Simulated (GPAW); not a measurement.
# Cost against accuracy in the optics of SnSe2

Aim: to see which settings the spectrum of SnSe2 depends on, and what each costs.

Main program and level: GPAW 26.7.0; DFT, LDA, plane-wave PAW (GPAW data sets), scalar-relativistic, RPA, optical limit.

Report form: the programs' logs are mostly left out.

## 1. The starting structure

Symmetry: P-3m1, No. 164, trigonal system. Conventional cell: a = 3.811 Å, b = 3.811 Å, c = 6.136 Å, α = 90.00°, β = 90.00°, γ = 120.00°. Nearest to Sn lie 6 Se at 2.68 Å. Nearest to Se lie 3 Sn at 2.68 Å. Farther neighbours and most contacts between anions are not listed.

Structure file:

```cif
data_structure
_symmetry_space_group_name_H-M 'P-3m1'
_symmetry_Int_Tables_number 164
_cell_length_a 3.8110
_cell_length_b 3.8110
_cell_length_c 6.1360
_cell_angle_alpha 90.000
_cell_angle_beta 90.000
_cell_angle_gamma 120.000
_cell_volume 77.18
loop_
_atom_site_label
_atom_site_type_symbol
_atom_site_symmetry_multiplicity
_atom_site_Wyckoff_symbol
_atom_site_fract_x
_atom_site_fract_y
_atom_site_fract_z
_atom_site_occupancy
Sn1 Sn 1 a 0.00000 0.00000 0.00000 1
Se1 Se 2 d 0.66667 0.33333 0.75100 1
```

## 2. Ground state

First the ground state: is it a metal or has it a gap?

This step: DFT, LDA, plane-wave PAW (GPAW data sets), scalar-relativistic, ground state (GPAW 26.7.0).

Input file gs.py:

```python
from ase import Atoms
from ase.dft.bandgap import bandgap
from gpaw import GPAW, PW, FermiDirac

atoms = Atoms(['Sn', 'Se', 'Se'],
              cell=[[3.810999999987, 0.000000000000, 0.000000000000],
                    [-1.905499999994, 3.300422813811, 0.000000000000],
                    [0.000000000000, 0.000000000000, 6.136000000000]],
              scaled_positions=[[0.000000000000, 0.000000000000, 0.000000000000],
                                [0.666666666667, 0.333333333333, 0.751000000000],
                                [0.333333333333, 0.666666666667, 0.249000000000]],
              pbc=[True, True, True])
atoms.calc = GPAW(mode=PW(450), xc='LDA', kpts={'size': (9, 9, 4), 'gamma': True},
                  occupations=FermiDirac(0.05), maxiter=150, txt='gs.txt')
print('energy (eV)', atoms.get_potential_energy())
print('Fermi level (eV)', atoms.calc.get_fermi_level())
print('valence electrons', atoms.calc.get_number_of_electrons())
print('gap (eV)', bandgap(atoms.calc, output=None)[0])
print('direct gap (eV)', bandgap(atoms.calc, direct=True, output=None)[0])
atoms.calc.write('gs.gpw')
```

Command:

```
$ OMP_NUM_THREADS=1 python gs.py
```

Wall time 18 s (1 thread of Arm Neoverse V1, shared host); peak memory 0.17 GiB.

Numbers from this step:

```
energy                 : -13.95 eV
Fermi energy           : 5.209 eV
gap on the k-mesh      : 0.6391 eV
direct gap on the mesh : 0.8802 eV
electrons              : 26
```

There is a gap, 0.64 eV on this mesh (points off the mesh can give less), so no carriers' term is needed.

## 3. Bands for the response

The response needs many more empty bands than the density does.

This step: DFT, LDA, plane-wave PAW (GPAW data sets), scalar-relativistic, bands at fixed density (GPAW 26.7.0).

Input file nscf.py:

```python
from ase.dft.bandgap import bandgap
from gpaw import GPAW, FermiDirac

calc = GPAW('gs.gpw').fixed_density(kpts={'size': (12, 12, 12), 'gamma': True}, nbands=57, convergence={'bands': 51},
                                    occupations=FermiDirac(0.001), txt='nscf.txt')
print('gap (eV)', bandgap(calc, output=None)[0])
print('direct gap (eV)', bandgap(calc, direct=True, output=None)[0])
print('top band over the Fermi level (eV)', min(calc.get_eigenvalues(kpt=k)[50] for k in range(len(calc.get_ibz_k_points()))) - calc.get_fermi_level())
calc.write('full.gpw', mode='all')
```

Command:

```
$ OMP_NUM_THREADS=1 python nscf.py
```

Run time: 6 min. Hardware: 1 thread; peak memory 0.52 GiB.

Numbers from this step:

| Quantity | Value |
| --- | --- |
| gap on the k-mesh | 0.5806 eV |

## 4. Dielectric function, RPA

Local fields let the induced charge screen the field inside the cell, which as a rule lowers ε, most along directions where the density is uneven.

This step: DFT, LDA, plane-wave PAW (GPAW data sets), scalar-relativistic, RPA, optical limit (GPAW 26.7.0).

Input file df.py:

```python
from gpaw.response.df import DielectricFunction

df = DielectricFunction('full.gpw', frequencies={'type': 'nonlinear', 'domega0': 0.03, 'omega2': 8},
                        ecut=80,
                        eta=0.1,
                        nbands=51,
                        txt='df.txt')
for direction in ['x', 'z']:
    df.get_dielectric_function(xc='RPA', direction=direction, filename=f'df_{direction}.csv')
```

Command:

```
$ OMP_NUM_THREADS=1 python df.py
```

Run time: 56 s. Hardware: 1 thread; peak memory 0.65 GiB.

Numbers from this step:

- electronic dielectric constant ε∞, mean over x, y and z (by symmetry where fewer were run): 10.68
- centre of weight of the strongest loss peak in the window: 17.41 eV

The Im ε has structure finer than the step of the table below, so its rows give means over 1 eV, whole bins alone (the curve runs from 0 to 28.9 eV). Peaks (eV: height): E ∥ x 4.1: 16.9, 4.8: 15.7; E ∥ z 1.5: 11.1, 5.2: 6.83, 9.0: 6.08.

Sum at mesh points, not converged in k; values under the direct gap are tails of Lorentzian lines. Im ε against photon energy; means over each step:

| photon energy (eV) | E ∥ x | E ∥ z |
| --- | --- | --- |
| 1 | 1.28 | 2.42 |
| 2 | 5.58 | 8.05 |
| 3 | 9.03 | 2.39 |
| 4 | 13.4 | 2.43 |
| 5 | 12.1 | 5.77 |
| 6 | 7.91 | 5.34 |
| 7 | 4.65 | 4.58 |
| 8 | 2.94 | 3.48 |
| 9 | 3.01 | 5.54 |
| 10 | 2.09 | 4.67 |
| 11 | 1.52 | 3.56 |
| 12 | 1.08 | 2.13 |
| 13 | 0.848 | 1.25 |
| 14 | 0.808 | 0.928 |
| 15 | 0.653 | 0.744 |
| 16 | 0.487 | 0.569 |
| 17 | 0.352 | 0.467 |
| 18 | 0.311 | 0.368 |
| 19 | 0.320 | 0.289 |
| 20 | 0.272 | 0.240 |
| 21 | 0.261 | 0.214 |
| 22 | 0.231 | 0.186 |
| 23 | 0.207 | 0.189 |
| 24 | 0.198 | 0.206 |
| 25 | 0.229 | 0.269 |
| 26 | 0.277 | 0.293 |
| 27 | 0.299 | 0.321 |
| 28 | 0.224 | 0.262 |

## 5. Fewer bands

Transitions reach only as high as the empty bands summed, and the bands left out also lower the static response.

Changes to df.py since step 4:

```diff
@@ -5,5 +5,5 @@
                         eta=0.1,
-                        nbands=51,
+                        nbands=25,
                         txt='df.txt')
-for direction in ['x', 'z']:
+for direction in ['x']:
     df.get_dielectric_function(xc='RPA', direction=direction, filename=f'df_{direction}.csv')
```

Command:

```
$ OMP_NUM_THREADS=1 python df.py
```

Elapsed: 29 s, on 1 thread; peak memory 0.6 GiB.

Numbers from this step:

| Item | Value |
| --- | --- |
| electronic dielectric constant ε∞ along x | 11.27 |

The runs together. Im ε against photon energy; read off at these points:

| photon energy (eV) | base run | fewer bands |
| --- | --- | --- |
| 0.00 | 0 | 0 |
| 0.50 | 0.146 | 0.145 |
| 1.00 | 0.664 | 0.661 |
| 1.50 | 3.85 | 3.83 |
| 2.00 | 5.24 | 5.20 |
| 2.50 | 5.90 | 5.81 |
| 3.00 | 7.65 | 7.54 |
| 3.38 | 13.4 | 13.2 |
| 3.50 | 13.2 | 13.0 |
| 4.00 | 15.1 | 14.8 |
| 4.11 | 16.9 | 16.6 |
| 4.50 | 11.5 | 11.3 |
| 4.84 | 15.7 | 15.5 |
| 5.00 | 12.7 | 12.5 |
| 5.50 | 8.69 | 8.48 |
| 6.00 | 8.15 | 8.11 |
| 6.50 | 6.38 | 6.52 |
| 7.00 | 4.58 | 4.76 |
| 7.50 | 2.62 | 2.71 |
| 8.00 | 2.71 | 2.72 |
| 8.50 | 3.68 | 3.70 |
| 9.00 | 3.03 | 3.09 |
| 9.50 | 2.28 | 2.38 |
| 10.00 | 2.21 | 2.35 |
| 10.50 | 1.65 | 1.78 |
| 11.00 | 1.52 | - |
| 11.50 | 1.27 | - |
| 12.00 | 0.988 | - |
| 12.50 | 0.972 | - |
| 13.00 | 0.863 | - |
| 13.50 | 0.767 | - |
| 14.00 | 0.831 | - |
| 14.50 | 0.779 | - |
| 15.00 | 0.660 | - |
| 15.50 | 0.561 | - |
| 16.00 | 0.486 | - |
| 16.50 | 0.391 | - |
| 17.00 | 0.358 | - |
| 17.50 | 0.319 | - |
| 18.00 | 0.318 | - |
| 18.50 | 0.289 | - |
| 19.00 | 0.344 | - |
| 19.50 | 0.300 | - |
| 20.00 | 0.280 | - |
| 20.50 | 0.246 | - |
| 21.00 | 0.279 | - |
| 21.50 | 0.228 | - |
| 22.00 | 0.230 | - |
| 22.50 | 0.226 | - |
| 23.00 | 0.212 | - |
| 23.50 | 0.183 | - |
| 24.00 | 0.195 | - |
| 24.50 | 0.211 | - |
| 25.00 | 0.228 | - |
| 25.50 | 0.253 | - |
| 26.00 | 0.273 | - |
| 26.50 | 0.309 | - |
| 27.00 | 0.304 | - |
| 27.50 | 0.274 | - |
| 28.00 | 0.232 | - |
| 28.50 | 0.157 | - |

ε∞ along x goes from 11.4 to 11.3, at about the same cost with the bands' step included (this step alone took 29 s, against 56 s). The two runs hold different numbers of directions, so their times don't compare closely.

## 6. One more variant

In this try the input is made faulty on purpose, to show what that does.

Changes to df.py since step 5:

```diff
@@ -5,3 +5,3 @@
                         eta=0.1,
-                        nbands=25,
+                        nbands=14,
                         txt='df.txt')
```

Command:

```
$ OMP_NUM_THREADS=1 python df.py
```

The job ended after 15 s (1 thread; peak memory 0.54 GiB).

The run finished. A setting was moved off its sound value on purpose, so it serves as a test and not as the result.

The fault put into the input: too few bands in the response.

The base run's input doesn't have this fault.

ε∞ along x goes from 11.4 to 7.05 and another loss peak is now the strongest, at 9.11 eV against 17.4 eV before, at about the same cost with the bands' step included (this step alone took 15 s, against 56 s).

The runs together. The Im ε by photon energy; read off at these points:

| photon energy (eV) | sound run | this run |
| --- | --- | --- |
| 0.00 | 0 | 0 |
| 0.50 | 0.146 | 0.130 |
| 1.00 | 0.664 | 0.628 |
| 1.50 | 3.85 | 3.79 |
| 2.00 | 5.24 | 5.17 |
| 2.50 | 5.90 | 5.80 |
| 3.00 | 7.65 | 6.34 |
| 3.34 | 13.1 | 10.5 |
| 3.38 | 13.4 | 10.5 |
| 3.50 | 13.2 | 9.52 |
| 4.00 | 15.1 | 8.70 |
| 4.11 | 16.9 | 9.41 |
| 4.50 | 11.5 | 3.93 |
| 4.84 | 15.7 | 2.81 |
| 5.00 | 12.7 | 2.60 |
| 5.50 | 8.69 | 2.34 |
| 6.00 | 8.15 | 2.47 |
| 6.50 | 6.38 | 1.02 |
| 7.00 | 4.58 | 0.185 |
| 7.50 | 2.62 | 0.106 |
| 8.00 | 2.71 | 0.152 |
| 8.50 | 3.68 | 0.115 |
| 9.00 | 3.03 | 0.0508 |
| 9.50 | 2.28 | 0.0295 |
| 10.00 | 2.21 | 0.0212 |
| 10.50 | 1.65 | 0.0172 |
| 11.00 | 1.52 | 0.0146 |
| 11.50 | 1.27 | 0.0128 |
| 12.00 | 0.988 | 0.0121 |
| 12.50 | 0.972 | 0.0151 |
| 13.00 | 0.863 | 0.0396 |
| 13.50 | 0.767 | 0.0923 |
| 14.00 | 0.831 | 0.124 |
| 14.50 | 0.779 | 0.116 |
| 15.00 | 0.660 | 0.0809 |
| 15.50 | 0.561 | 0.0681 |
| 16.00 | 0.486 | 0.0724 |
| 16.50 | 0.391 | 0.0109 |
| 17.00 | 0.358 | 0.00557 |
| 17.50 | 0.319 | 0.00416 |
| 18.00 | 0.318 | 0.00343 |
| 18.50 | 0.289 | 0.00296 |
| 19.00 | 0.344 | 0.00262 |
| 19.50 | 0.300 | 0.00236 |
| 20.00 | 0.280 | 0.00216 |
| 20.50 | 0.246 | 0.00202 |
| 21.00 | 0.279 | 0.00196 |
| 21.50 | 0.228 | 0.00220 |
| 22.00 | 0.230 | 0.00565 |
| 22.50 | 0.226 | 0.0130 |
| 23.00 | 0.212 | 0.0201 |
| 23.50 | 0.183 | 0.00828 |
| 24.00 | 0.195 | - |
| 24.50 | 0.211 | - |
| 25.00 | 0.228 | - |
| 25.50 | 0.253 | - |
| 26.00 | 0.273 | - |
| 26.50 | 0.309 | - |
| 27.00 | 0.304 | - |
| 27.50 | 0.274 | - |
| 28.00 | 0.232 | - |
| 28.50 | 0.157 | - |

## 7. Local-field cutoff, 15 eV

Local fields come from the short-wavelength part of the response; the cutoff sets how many plane waves describe it.

Input file df.py:

```python
from gpaw.response.df import DielectricFunction

df = DielectricFunction('full.gpw', frequencies={'type': 'nonlinear', 'domega0': 0.03, 'omega2': 8},
                        ecut=15,
                        eta=0.1,
                        nbands=51,
                        txt='df.txt')
for direction in ['z']:
    df.get_dielectric_function(xc='RPA', direction=direction, filename=f'df_{direction}.csv')
```

Command:

```
$ OMP_NUM_THREADS=1 python df.py
```

It took 47 s on 1 thread; peak memory 0.26 GiB.

Numbers from this step:

* centre of weight of the main loss peak, E along z: 18.55 eV
* electronic dielectric constant ε∞ along z: 9.998

The local-field cutoff is low, so local fields may not be converged.

The runs together. Table of Im ε by photon energy; read off at these points:

| photon energy (eV) | base run | local-field cutoff, 15 eV |
| --- | --- | --- |
| 0.0 | 0 | 0 |
| 1.0 | 1.16 | 1.19 |
| 1.5 | 10.8 | 11.2 |
| 2.0 | 8.73 | 9.01 |
| 3.0 | 1.98 | 2.18 |
| 4.0 | 2.69 | 2.90 |
| 5.0 | 6.07 | 7.04 |
| 5.2 | 6.81 | 7.90 |
| 6.0 | 5.43 | 7.49 |
| 7.0 | 4.47 | 5.21 |
| 8.0 | 3.39 | 4.18 |
| 9.0 | 6.00 | 7.71 |
| 10.0 | 4.85 | 5.42 |
| 11.0 | 3.56 | 3.31 |
| 12.0 | 2.03 | 1.57 |
| 13.0 | 1.26 | 1.08 |
| 14.0 | 0.918 | 0.838 |
| 15.0 | 0.779 | 0.544 |
| 16.0 | 0.562 | 0.390 |
| 17.0 | 0.489 | 0.353 |
| 18.0 | 0.385 | 0.281 |
| 19.0 | 0.284 | 0.224 |
| 20.0 | 0.245 | 0.190 |
| 21.0 | 0.213 | 0.174 |
| 22.0 | 0.190 | 0.150 |
| 23.0 | 0.184 | 0.135 |
| 24.0 | 0.195 | 0.132 |
| 25.0 | 0.275 | 0.201 |
| 26.0 | 0.279 | 0.233 |
| 27.0 | 0.328 | 0.278 |
| 28.0 | 0.284 | 0.193 |

ε∞ along z goes from 9.29 to 10.00, at about the same cost with the bands' step included (this step alone took 47 s, against 56 s). The two runs hold different numbers of directions, so their times don't compare closely.

## 8. Tetrahedron sum

Tetrahedron integration interpolates energies linearly between mesh points.

Input file df.py:

```python
from gpaw.response.df import DielectricFunction

df = DielectricFunction('full.gpw', frequencies={'type': 'nonlinear', 'domega0': 0.03, 'omega2': 8},
                        ecut=80,
                        eta=0.1,
                        nbands=51,
                        integrationmode='tetrahedron integration',
                        txt='df.txt')
for direction in ['x']:
    df.get_dielectric_function(xc='RPA', direction=direction, filename=f'df_{direction}.csv')
```

Command:

```
$ OMP_NUM_THREADS=1 python df.py
```

Elapsed: 87 s, on 1 thread; peak memory 0.65 GiB.

This step gave:

| Property | Result |
| --- | --- |
| electronic dielectric constant ε∞ along x | 11.41 |
| centre of weight of the strongest loss peak in the window | 17.61 eV |

The tetrahedron sum gives smoother curves; where it departs from the point sum, at least one of the two isn't converged on this mesh.

The Im ε has structure finer than the step of the table below, so its rows give means over 0.5 eV, whole bins alone (the curve runs from 0 to 28.9 eV). Peaks (eV: height): base run 4.11: 16.9, 4.84: 15.7; tetrahedron sum 3.94: 15.3.

The runs together. Table of Im ε by photon energy; means over each step:

| photon energy (eV) | base run | tetrahedron sum |
| --- | --- | --- |
| 0.5 | 0.154 | 0.133 |
| 1.0 | 0.929 | 0.579 |
| 1.5 | 3.92 | 3.28 |
| 2.0 | 5.79 | 5.93 |
| 2.5 | 6.09 | 6.95 |
| 3.0 | 8.42 | 7.47 |
| 3.5 | 12.7 | 13.1 |
| 4.0 | 14.4 | 14.9 |
| 4.5 | 12.6 | 13.9 |
| 5.0 | 13.1 | 13.4 |
| 5.5 | 9.10 | 9.54 |
| 6.0 | 8.08 | 8.50 |
| 6.5 | 6.33 | 6.45 |
| 7.0 | 4.68 | 4.86 |
| 7.5 | 2.88 | 3.08 |
| 8.0 | 2.83 | 2.82 |
| 8.5 | 3.49 | 3.38 |
| 9.0 | 3.02 | 2.94 |
| 9.5 | 2.40 | 2.44 |
| 10.0 | 2.18 | 2.14 |
| 10.5 | 1.71 | 1.78 |
| 11.0 | 1.53 | 1.52 |
| 11.5 | 1.28 | 1.30 |
| 12.0 | 1.03 | 1.09 |
| 12.5 | 0.974 | 0.975 |
| 13.0 | 0.846 | 0.878 |
| 13.5 | 0.773 | 0.793 |
| 14.0 | 0.824 | 0.841 |
| 14.5 | 0.787 | 0.810 |
| 15.0 | 0.652 | 0.664 |
| 15.5 | 0.555 | 0.561 |
| 16.0 | 0.494 | 0.496 |
| 16.5 | 0.398 | 0.405 |
| 17.0 | 0.354 | 0.353 |
| 17.5 | 0.322 | 0.331 |
| 18.0 | 0.315 | 0.321 |
| 18.5 | 0.293 | 0.306 |
| 19.0 | 0.334 | 0.330 |
| 19.5 | 0.301 | 0.296 |
| 20.0 | 0.276 | 0.282 |
| 20.5 | 0.256 | 0.262 |
| 21.0 | 0.273 | 0.270 |
| 21.5 | 0.234 | 0.238 |
| 22.0 | 0.231 | 0.228 |
| 22.5 | 0.226 | 0.227 |
| 23.0 | 0.209 | 0.211 |
| 23.5 | 0.185 | 0.189 |
| 24.0 | 0.197 | 0.194 |
| 24.5 | 0.214 | 0.210 |
| 25.0 | 0.228 | 0.232 |
| 25.5 | 0.252 | 0.253 |
| 26.0 | 0.274 | 0.268 |
| 26.5 | 0.305 | 0.311 |
| 27.0 | 0.302 | 0.308 |
| 27.5 | 0.273 | 0.270 |
| 28.0 | 0.228 | 0.227 |
| 28.5 | 0.165 | 0.163 |

ε∞ along x stays at 11.4 and the centre of weight of the strongest loss peak goes from 17.4 to 17.6 eV, at about the same cost with the bands' step included (this step alone took 87 s, against 56 s). The two runs hold different numbers of directions, so their times don't compare closely.

## 9. The ladder

Missteps, static runs and runs along another axis are left out of this table.

Times include the step that made the bands; memory is that of the last step alone.

Times are for 1 thread of Arm Neoverse V1, shared host. Results by setting:

| no. | run | electronic dielectric constant ε∞ along x | time | memory (GiB) |
| --- | --- | --- | --- | --- |
| 1 | dielectric function, RPA | 11.38 | 7 min | 0.65 |
| 2 | fewer bands | 11.27 | 6.5 min | 0.6 |
| 3 | tetrahedron sum | 11.41 | 7.5 min | 0.65 |

## 10. Outcome

| Property | Result |
| --- | --- |
| electronic dielectric constant ε∞, mean over x, y and z (by symmetry where fewer were run) (RPA) | 10.7 |
| centre of weight of the strongest loss peak in the window, first axis | 17.4 eV |

What this shows: ε∞, missteps apart, moves most in “local-field cutoff, 15 eV, E ∥ z” (+8 %). It changes by under 1 % in “fewer bands, E ∥ x” and “tetrahedron sum, E ∥ x”. On the mesh the gap is 0.58 eV and the least direct gap 0.88 eV, so on this mesh the band edges lie at different points. Excitons and phonon-assisted transitions are missing; LDA gaps are as a rule too small, which pulls the onset down and ε∞ up. Spin-orbit coupling is left out although heavy atoms are present. The curves end at 29 eV, about where the summed bands run out. In the base run the sum runs over mesh points 0.16 Å⁻¹ apart with no interpolation, so peaks are partly noise of the mesh; over so small a direct gap single mesh points weigh heavily, so ε∞, n and their changes from run to run can be far off.

[Machine, clock and banner lines and Python warnings are left out of the logs.]

[Logs are printed without paths, hosts, clocks, repeated set-up lines and the standing remarks that a program may print on its own settings, such as how far it seeks lower states.]

[Hosts, paths, dates, database ids (printed as entryN), source tags and the programs' standing remarks are cut or masked in the printed files.]
